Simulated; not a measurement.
# Where Zr_Mg puts its levels in the gap of MgO (Fm-3m)

Wanted: the transition levels of a substitutional impurity in MgO (Fm-3m), from a cell of 54 host atoms with 1 Mg taken out and 1 Zr put in.

Calculated with an electronic-structure code; place-levels on r2SCAN runs: charge-transition levels and formation energies with image-charge correction and potential alignment at the atomic sites; PAW set soft_1.

The experiments to compare with:

“Electronic structure of alkaline earth and post-transition metal oxides” (2009, arxiv:0908.1581) quotes from earlier work for MgO, rocksalt (bulk crystal): band gap (literature experimental gap) 7.83 eV [Literature value based on experiment; other listed experimental values range from 7.7 to …].

### 1. The structure

The cell holds 54 atoms: 26 Mg, 27 O and 1 Zr. Its edges and angles: a = 8.925 Å, b = 8.925 Å, c = 8.925 Å, α = 60.0°, β = 60.0°, γ = 60.0°. It derives from MgO (space group Fm-3m). Nearest the centre at fractional (0.667, 0.667, 0.333): Zr51 at 0.00 Å, O28 at 2.10 Å, O44 at 2.10 Å, O32 at 2.10 Å, O34 at 2.10 Å, O46 at 2.10 Å, O50 at 2.10 Å, Mg9 at 2.98 Å.

Structure file:

```xyz
54
Lattice="0.0000 6.3112 6.3112 6.3112 0.0000 6.3112 6.3112 6.3112 0.0000" Properties=species:S:1:pos:R:3 pbc="T T T"
Mg    0.0000    0.0000    0.0000
O     2.1037    2.1037    2.1037
Mg    2.1037    2.1037    0.0000
O     4.2075    4.2075    2.1037
Mg    4.2075    4.2075    0.0000
O     6.3112    6.3112    2.1037
Mg    2.1037    0.0000    2.1037
O     4.2075    2.1037    4.2075
Mg    4.2075    2.1037    2.1037
O     6.3112    4.2075    4.2075
Mg    6.3112    4.2075    2.1037
O     8.4150    6.3112    4.2075
Mg    4.2075    0.0000    4.2075
O     6.3112    2.1037    6.3112
Mg    6.3112    2.1037    4.2075
O     8.4150    4.2075    6.3112
Mg    8.4150    4.2075    4.2075
O    10.5187    6.3112    6.3112
Mg    0.0000    2.1037    2.1037
O     2.1037    4.2075    4.2075
Mg    2.1037    4.2075    2.1037
O     4.2075    6.3112    4.2075
Mg    4.2075    6.3112    2.1037
O     6.3112    8.4150    4.2075
Mg    2.1037    2.1037    4.2075
O     4.2075    4.2075    6.3112
Mg    4.2075    4.2075    4.2075
O     6.3112    6.3112    6.3112
Mg    6.3112    6.3112    4.2075
O     8.4150    8.4150    6.3112
Mg    4.2075    2.1037    6.3112
O     6.3112    4.2075    8.4150
Mg    6.3112    4.2075    6.3112
O     8.4150    6.3112    8.4150
Mg    8.4150    6.3112    6.3112
O    10.5187    8.4150    8.4150
Mg    0.0000    4.2075    4.2075
O     2.1037    6.3112    6.3112
Mg    2.1037    6.3112    4.2075
O     4.2075    8.4150    6.3112
Mg    4.2075    8.4150    4.2075
O     6.3112   10.5187    6.3112
Mg    2.1037    4.2075    6.3112
O     4.2075    6.3112    8.4150
Mg    4.2075    6.3112    6.3112
O     6.3112    8.4150    8.4150
Mg    6.3112    8.4150    6.3112
O     8.4150   10.5187    8.4150
Mg    4.2075    4.2075    8.4150
O     6.3112    6.3112   10.5187
Zr    6.3112    6.3112    8.4150
O     8.4150    8.4150   10.5187
Mg    8.4150    8.4150    8.4150
O    10.5187   10.5187   10.5187
```

Screening for the image-charge correction: ε∞ = 3.24, ε0 = 10.37, from a response run on this crystal (DFPT, PBEsol) at that run's own cell.

The cell's shortest repeat is 8.9 Å.

### 2. The runs of each charge state

A transition level is the Fermi level at which two charge states cost the same, so each charge needs its own total energy, at its own relaxed structure.

Random displacements of about 0.05 Å break the site symmetry at the start, so that the relaxation can reach a distorted minimum if there is one. Forces are taken at one point at (¼, ¼, ¼). The cell holds 1 electron more than the neutral one, with a uniform background that keeps it neutral on the whole. The electron count is odd, so at least one spin is unpaired; this run locks the moment at 1 μB.

The sampling was tested on the host first: at the k-points planned (1x1x1 shifted 0.25 0.25 0.25) its energy lies 0.020 eV an atom from the dense-mesh value, under the bound of 0.02 eV set for this test; that bounds the host's error, not the defect's.

One state's input; the others differ in charge, spin, start and seed, and in occupations where the table says so.

qm1_M1.relax/input.yaml reads:

```yaml
crystal:
  lattice:
    - [0.0, 2.10374764, 2.10374764]
    - [2.10374764, 0.0, 2.10374764]
    - [2.10374764, 2.10374764, 0.0]
  atoms:
    - { symbol: Mg, position: [0.0, 0.0, 0.0] }
    - { symbol: O, position: [0.5, 0.5, 0.5] }
  supercell: [3, 3, 3]
  defects: [{ substitution: { at: 50, symbol: Zr } }]
total_charge: -1
basis:
  ecutwfc: 500
  xc_grid: 2
hamiltonian:
  xc: r2scan
  pseudopotentials: { kind: paw, paw: { folder: soft_1 } }
kpoints:
  mp_grid: { grid: [1, 1, 1], shift: [0.25, 0.25, 0.25] }
magnetization:
  spin_polarized: true
  initial_magnetization: 1
  spin_locking: { lock_magnetization: hard }
scf:
  occupations: { method: fixed }
  max_iter: 100
output:
  forces: true
  charged_corrections: { epsilon: 3.24, static_epsilon: 10.37 }
relax:
  f_tol: 0.02
  max_steps: 80
  random_displacement: { amplitude: 0.05, seed: 5551 }
checkpoint:
  write: "../qm1_M1.relax.run"
  compress: false
  write_wavefunctions: true
  write_every: 100000
```

Started as:

```bash
> dft run input.yaml --threads 4 --pin off --max-ram 7536MiB --backend cpu --events-out ev --progress --plain --runs-dir out
```

The relaxed structure is kept and the sampling changed to a 2×2×2 shifted mesh.

The run of this state that the levels use, under r2SCAN:

qm1_M1.point/input.yaml reads:

```yaml
crystal:
  checkpoint: "../qm1_M1.relax.run"
  host: checkpoint
total_charge: -1
basis:
  ecutwfc: 500
  xc_grid: 2
hamiltonian:
  xc: r2scan
  pseudopotentials: { kind: paw, paw: { folder: soft_1 } }
kpoints:
  mp_grid: { grid: [2, 2, 2], shift: [0.5, 0.5, 0.5] }
magnetization:
  spin_polarized: true
  initial_magnetization: 1
  spin_locking: { lock_magnetization: hard }
scf:
  occupations: { method: fermi_dirac, width: 0.01 }
  max_iter: 100
output:
  forces: true
  eigenvalues: true
  charged_corrections:
    epsilon: 3.24
    static_epsilon: 10.37
    defect_position: [0.666667, 0.666667, 0.333333]
  eigenstates: { localisation: true }
  populations: true
  efg: {}
  band_densities: [{ bands: [v1, v1] }, { bands: [c1, c1] }]
  write_density: true
  write_potential: true
  volumetric_format: npy
checkpoint:
  read: "../qm1_M1.relax.run"
  write: "../qm1_M1.point.run"
  compress: false
  write_wavefunctions: false
  write_every: 100000
```

Relaxations under r2SCAN at one point at (¼, ¼, ¼); times on 4 threads of Arm Neoverse V1, shared host:

| charge | moment (μB) | occupations | outcome | steps | largest displacement against the far atoms (Å) | time |
| --- | --- | --- | --- | --- | --- | --- |
| −1 | 1 | fixed | converged | 17 | 0.17 | 11 min |
| 0 | 0 | fixed | converged | 7 | 0.18 | 1.8 min |
| +1 | 1 | fixed | converged | 9 | 0.08 | 6.3 min |
| +2 | 0 | fixed | converged | 6 | 0.08 | 75 s |
| 0 | 2 | fixed | converged | 11 | 0.16 | 5.9 min |

Single points under r2SCAN at a 2×2×2 shifted mesh; times on 4 threads of Arm Neoverse V1, shared host:

| charge | moment (μB) | occupations | outcome | time |
| --- | --- | --- | --- | --- |
| −1 | 1 | fermi-dirac | converged | 6.2 min |
| 0 | 0 | fermi-dirac | converged | 69 s |
| +1 | 1 | fermi-dirac | converged | 2.9 min |
| +2 | 0 | fermi-dirac | converged | 60 s |
| 0 | 2 | fermi-dirac | converged | 2.8 min |

Distances (Å) from Zr51 to the nearest atoms after relaxation with r2SCAN:

| charge | moment (μB) | 1. | 2. | 3. | 4. | 5. | 6. |
| --- | --- | --- | --- | --- | --- | --- | --- |
| −1 | 1 | O 2.20 | O 2.20 | O 2.21 | O 2.21 | O 2.27 | O 2.27 |
| 0 | 0 | O 2.11 | O 2.11 | O 2.26 | O 2.26 | O 2.26 | O 2.26 |
| 0 | 2 | O 2.20 | O 2.20 | O 2.21 | O 2.21 | O 2.26 | O 2.26 |
| +1 | 1 | O 2.10 | O 2.10 | O 2.19 | O 2.19 | O 2.19 | O 2.19 |
| +2 | 0 | O 2.09 | O 2.09 | O 2.09 | O 2.09 | O 2.09 | O 2.09 |

### 3. Placing the levels, r2SCAN

A charged cell interacts with its images and the background, and its potential has another zero than the host's. place-levels removes the first by a point-charge model, screened by the static dielectric constant since the ions have relaxed around the charge, and the second by comparing potentials at atoms far from the defect.

The host is a run of the defect-free crystal in the same cutoffs, grids and k-points, so that basis and sampling errors cancel in part in the differences. The host is run in a cell of 2 atoms on a matching mesh. Its band edges are searched through the zone by a band path, so the gap is smaller than, or equal to, that on the mesh. Chemical potentials are energies per atom of Mg (hcp) and Zr (hcp), run with the same functional and cutoff.

levels.point.yaml reads:

```yaml
host:
  run: host.point.run
states: [qm1_M1.point.run, q0.point.run, qp1_M1.point.run, qp2.point.run, q0_M2.point.run]
geometry_from:
  qm1_M1.point.run: qm1_M1.relax.run
  q0.point.run: q0.relax.run
  qp1_M1.point.run: qp1_M1.relax.run
  qp2.point.run: qp2.relax.run
  q0_M2.point.run: q0_M2.relax.run
chemical_potentials:
  Mg:
    energy: -1926.407918
    dataset: "<sha256 of the dataset>"
  Zr:
    energy: -4195.051571
    dataset: "<sha256 of the dataset>"
epsilon: 3.24
static_epsilon: 10.37
vertical:
  - { from: qm1_M1.point.run, to: qm1_M1.point_neutral.run }
  - { from: qp1_M1.point.run, to: qp1_M1.point_neutral.run }
  - { from: qp2.point.run, to: qp2.point_neutral.run }
```

Started as:

```bash
> dft place-levels levels.point.yaml -- --threads 4 --pin off --max-ram 7536MiB
```

Numbers of over 12 decimals in the logs are rounded to 6 here.

Output:

```text
[... repeated set-up lines and file paths are left out, and long positions are rounded to six places ...]
(+2/+1) 4.148 eV above the valence edge, 1.530 eV under the conduction edge
(+1/0) 5.109 eV above the valence edge, 0.569 eV under the conduction edge
(0/-1) 5.678 eV above the valence edge (+6.829 eV without the band-filling correction), 0.000 eV under the conduction edge
formation energy of charge +2: -5.145 eV with the Fermi level at the valence edge
formation energy of charge +1: -0.998 eV with the Fermi level at the valence edge
formation energy of charge 0: +4.111 eV with the Fermi level at the valence edge
formation energy of charge -1: +9.789 eV with the Fermi level at the valence edge
vertical -1 to 0: no energy, since no alignment is typed
  the change from vertical[0].from (qm1_M1.point.run) to vertical[0].to (qm1_M1.point_neutral.run): by its spins about the atoms it stands at 0.666 0.667 0.333, with an rms radius of about 1.9 Å (1.0 1.1 1.1 Å across the planes of the cell's vectors); [...]
vertical +1 to 0: no energy, since no alignment is typed
  the change from vertical[1].from (qp1_M1.point.run) to vertical[1].to (qp1_M1.point_neutral.run): by its spins about the atoms it stands at 0.666 0.667 0.333, with an rms radius of about 1.9 Å (1.1 1.1 1.1 Å across the planes of the cell's vectors); [...]
vertical +2 to 0: no energy, since no alignment is typed
  the change from vertical[2].from (qp2.point.run) to vertical[2].to (qp2.point_neutral.run): by its potential at epsilon 3.24 it stands at 0.667 0.666 0.334, with an rms radius of about 2.6 Å (1.5 1.5 1.5 Å across the planes of the cell's vectors); [...]
  edges by r2scan, gap 5.678 eV; the host is sampled to repeats of 17.85 Å
  the defect's cells are sampled to repeats of 17.85 Å, like sampling
  charge +2: -69743.8675 eV with its correction of +1.861 eV, at epsilon 10.37, aligned at sites: +0.4262 eV, mean over 21 atomic sites at or beyond 4.46 Å from the defect at [0.6667, 0.6667, 0.3333], with +0.000000 for the charge's moments and without [...]
  charge +1: -69732.0354 eV with its correction of +0.667 eV, at epsilon 10.37, aligned at sites: +0.4145 eV, mean over 21 atomic sites at or beyond 4.46 Å from the defect at [0.6667, 0.6667, 0.3333], with +0.000000 for the charge's moments and without [...]
  charge 0: +0.000 eV for its dipole among its images, +0.000 omitted
  charge -1: -69704.7283 eV with its correction of -0.100 eV, at epsilon 10.37, aligned at sites: +0.3523 eV, mean over 21 atomic sites at or beyond 4.46 Å from the defect at [0.6667, 0.6667, 0.3333], with +0.000000 for the charge's moments and without [...]
  states[0] (qm1_M1.point.run): levels filled in part (TS 0.004 eV): its energy is of no whole electron's
  charge 0: states[1] (q0.point.run) stands 0.856 eV higher, with a moment of 0.00 μB against 2.00
  of states[3] (qp2.point.run): it parts from the run at its places by a charge that spreads by about 1.5 Å along one vector (1.3 Å or more is wide), by its potential at epsilon 3.24, taken for that of held ions (one typed too small widens it), where the cell [...]
  of states[2] (qp1_M1.point.run): its alignment with the host at atomic sites is doubtful: the cell is too small to show whether the defect's potential has decayed: take a larger one; stability_check_not_made
  of states[4] (q0_M2.point.run): its alignment with the host at atomic sites is doubtful: the cell is too small to show whether the defect's potential has decayed: take a larger one; stability_check_not_made
  of states[0] (qm1_M1.point.run): a band-filling correction moves a carrier to the host's band edge, which changes its energy by -1.151 eV; [...]
  of states[1] (q0.point.run): its alignment with the host at atomic sites is doubtful: the cell is too small to show whether the defect's potential has decayed: take a larger one
  vertical[0].from (qm1_M1.point.run): levels filled in part (TS 0.004 eV): its energy is of no whole electron's
  of vertical[0].from (qm1_M1.point.run): its moments are held at its close (magnetization.spin_locking), by a field of 0.188 eV a Bohr magneton, and its energy and levels are of the state that this holds: a run that lets them go can end lower; [...]
  vertical[0].to (qm1_M1.point_neutral.run): levels filled in part (TS 0.004 eV): its energy is of no whole electron's
  of vertical[1].from (qp1_M1.point.run): stability_check_not_made
  vertical[1].to (qp1_M1.point_neutral.run): levels filled in part (TS 0.007 eV): its energy is of no whole electron's
  of vertical[2].from (qp2.point.run): it parts from the run at its places by a charge that spreads by about 1.5 Å along one vector (1.3 Å or more is wide), by its potential at epsilon 3.24, taken for that of held ions (one typed too small widens it), where [...]
  vertical[2].to (qp2.point_neutral.run): levels filled in part (TS 0.017 eV): its energy is of no whole electron's
```

Wall time 0.55 s (4 threads of Arm Neoverse V1, shared host).

Levels between the charges placed, in eV above the valence top:

|  | gap (eV) | (+2/+1) | (+1/0) | (0/−1) |
| --- | --- | --- | --- | --- |
| r2SCAN | 5.68 | 4.15 | 5.11 | 5.68 |

Corrections by state:

| charge | moment (μB) | image terms and alignment (eV) | band filling (eV) | ε used | over the lowest of its charge, as the program ranks them, band filling apart (eV) |
| --- | --- | --- | --- | --- | --- |
| +2 | 0.0 | 1.861 | - | 10.37 | 0.000 |
| +1 | 1.0 | 0.667 | - | 10.37 | 0.000 |
| 0 | 2.0 | 0.000 | - | - | 0.000 |
| −1 | 1.0 | -0.100 | -1.151 | 10.37 | 0.000 |
| 0 | 0.0 | 0.000 | - | - | 0.856 |

The charged structures listed were also run neutral, and place-levels reads from each pair, by the potential or the spins, how wide the charge is by which they differ; that can be the carrier of either run.

| charge | rms radius (Å) | spread where it is widest against the cell (Å) | wide from (Å) | reading |
| --- | --- | --- | --- | --- |
| +2 | 2.6 | 1.50 | 1.26 | wide |
| +1 | 1.9 | 1.11 | 1.26 | narrow |
| −1 | 1.9 | 1.13 | 1.26 | narrow |

The neutral runs of these pairs need not share the spin of the lowest neutral state, and very wide values only mean spread over the cell.

From the program's caveats on the states, each cut to its opening words:

- charge +2: it parts from the run at its places by a charge that spreads by about 1.5 Å along one vector (1.3 Å or more is wide), by its potential at epsilon 3.24, taken [...]
- charge +2, +1 (1 μB), 0 (2 μB), −1 (1 μB), 0: its alignment with the host at atomic sites is doubtful: the cell is too small to show whether the defect's potential has decayed: take a larger one
- charge +1 (1 μB), 0 (2 μB), −1 (1 μB): flagged: stability check not made
- charge −1 (1 μB): a band-filling correction moves a carrier to the host's band edge, which changes its energy by -1.151 eV
- charge −1 (1 μB): the host's ions (past the first shell or, of a walk that freed a part, those that it held) aren't shown at rest: they stand up to 0.041 Å off their sites, 0.68 [...]
- charge −1 (1 μB): its moments are held at its close (magnetization.spin_locking), by a field of 0.188 eV a Bohr magneton, and its energy and levels are of the state that this [...]

Chemical potentials of the elements' reference phases, run alike. Formation energies (elemental references), with the Fermi level at the valence top and at the conduction bottom (gap 5.68 eV):

| charge | at valence top (eV) | at conduction bottom (eV) | correction included (eV) |
| --- | --- | --- | --- |
| +2 | -5.15 | 6.21 | 1.86 |
| +1 | -1.00 | 4.68 | 0.67 |
| 0 | 4.11 | 4.11 | 0.00 |
| −1 | 9.79 | 4.11 | -1.25 |

```csv
Fermi level (eV),lowest formation energy (eV)
0.00,-5.15
0.52,-4.11
1.03,-3.08
1.55,-2.05
2.06,-1.02
2.58,0.01
3.10,1.05
3.61,2.08
4.13,3.12
4.65,3.65
5.16,4.11
5.68,4.11
```

### 4. The same at the relaxations' own k-points

The relaxations' own energies give the levels at their sampling, for comparison.

levels.relax_mesh.yaml reads:

```yaml
host:
  run: host.relax.run
states: [qm1_M1.relax.run, q0.relax.run, qp1_M1.relax.run, qp2.relax.run, q0_M2.relax.run]
chemical_potentials:
  Mg:
    energy: -1926.407918
    dataset: "<sha256 of the dataset>"
  Zr:
    energy: -4195.051571
    dataset: "<sha256 of the dataset>"
```

Started as:

```bash
> dft place-levels levels.relax_mesh.yaml -- --threads 4 --pin off --max-ram 7536MiB
```

Output:

```text
(+2/+1) 4.098 eV above the valence edge, 1.561 eV under the conduction edge
(+1/0) 5.048 eV above the valence edge, 0.611 eV under the conduction edge
[...]
formation energy of charge +2: -5.144 eV with the Fermi level at the valence edge
formation energy of charge +1: -1.046 eV with the Fermi level at the valence edge
formation energy of charge 0: +4.002 eV with the Fermi level at the valence edge
formation energy of charge -1: +9.705 eV with the Fermi level at the valence edge
  edges by r2scan, gap 5.659 eV; the host is sampled to repeats of 8.93 Å
[... the lines on each state left out ...]
```

Run time: 0.18 s. Hardware: 4 threads.

Levels between neighbouring charges, in eV above the valence top:

|  | gap (eV) | (+2/+1) | (+1/0) | (0/−1) |
| --- | --- | --- | --- | --- |
| one point at (¼, ¼, ¼) | 5.66 | 4.10 | 5.05 | 5.70 |
| a 2×2×2 shifted mesh | 5.68 | 4.15 | 5.11 | 5.68 |

Going from one point at (¼, ¼, ¼) to a 2×2×2 shifted mesh moves the levels that carry no band-filling term by up to 0.06 eV and formation energies against the elements by up to 0.11 eV; band-filling terms, which differ between samplings, are in these energies.

### 5. What came out

| Property | Result |
| --- | --- |
| gap of the host | 5.68 eV (r2SCAN) |
| level (plus 2/plus 1) | 4.15 eV above the valence top |
| level (plus 1/0) | 5.11 eV above the valence top |
| level (0/minus 1) | 5.68 eV above the valence top, at the conduction bottom (6.83 eV above the valence top without the band-filling term) |
| lowest of the charges placed, just above the valence top (0.02 eV) | +2 |
| lowest of the charges placed, just below the conduction bottom (0.02 eV) | 0 |
| lowest formation energy at mid-gap of the charges run, elemental references | 0.53 eV |

Of the charges placed (−1, 0, +1 and +2), the lowest changes at 4.15 eV (+2/+1) and 5.11 eV (+1/0) above the valence top, in a gap of 5.68 eV. (+1/0) lies nearer to a band edge than the share of the finite-size correction in it (0.67 eV), and that correction holds for a localised charge alone. Charges above +2 were not placed, so these runs say nothing of levels that involve them. States placed: +2 at 0 μB; +1 at 1 μB; 0 at 2 μB and 0 μB; −1 at 1 μB. Other spin states or structures, where not listed, weren't placed. The program finds carriers beyond a band edge of the host and adds a band-filling term at charge −1 (-1.15 eV); steps to such a charge show no bound level, and a defect level inside a band would be read the same way. Corrections reach 1.9 eV, so the cell is small for these charges and their levels are rough. Zr is taken at its element; compounds, which aren't counted here, bound the chemical potentials and would shift these formation energies. Going from one point at (¼, ¼, ¼) to a 2×2×2 shifted mesh moves the levels that carry no band-filling term by up to 0.06 eV and formation energies against the elements by up to 0.11 eV; band-filling terms, which differ between samplings, are in these energies. The program doubts the alignment of potentials for at least one state, a sign that the cell is small. Limits: the images are only 8.9 Å apart; r2SCAN makes the gap too small and tends to spread out bound carriers; where a gas molecule sets a chemical potential or the host's formation energy, its binding is uncorrected; force components of up to 1.50 eV/Å remain in a run at the final settings.

Comparison with the measured values:

| quantity | measured | r2SCAN |
| --- | --- | --- |
| band gap (least gap of the host) (eV) | 7.83 | 5.68 (-2.15 eV) |

Measured values from arxiv:0908.1581 (2009).

How well it matches: The band gap is off by -2.15 eV: a clear miss. Local and semilocal functionals usually give gaps below the measured ones. Zero-point and thermal motion shift the measured gap.

[Logs are printed without paths, hosts, clocks, repeated set-up lines and the standing remarks that a program may print on its own settings, such as how far it seeks lower states.]

[Hosts, paths, dates, database ids (printed as entryN), source tags and the programs' standing remarks are cut or masked in the printed files.]

[Where a table of states has a column of steps, it counts the stored structures, which are thinned; the runs took as many ionic steps or more.]

[A defect's name tells the site on which it was built; relaxed atoms can leave that site.]

[For some hosts the program warned that the k-mesh of the response run may be too coarse for force constants and the static dielectric constant; such warnings are not shown here.]
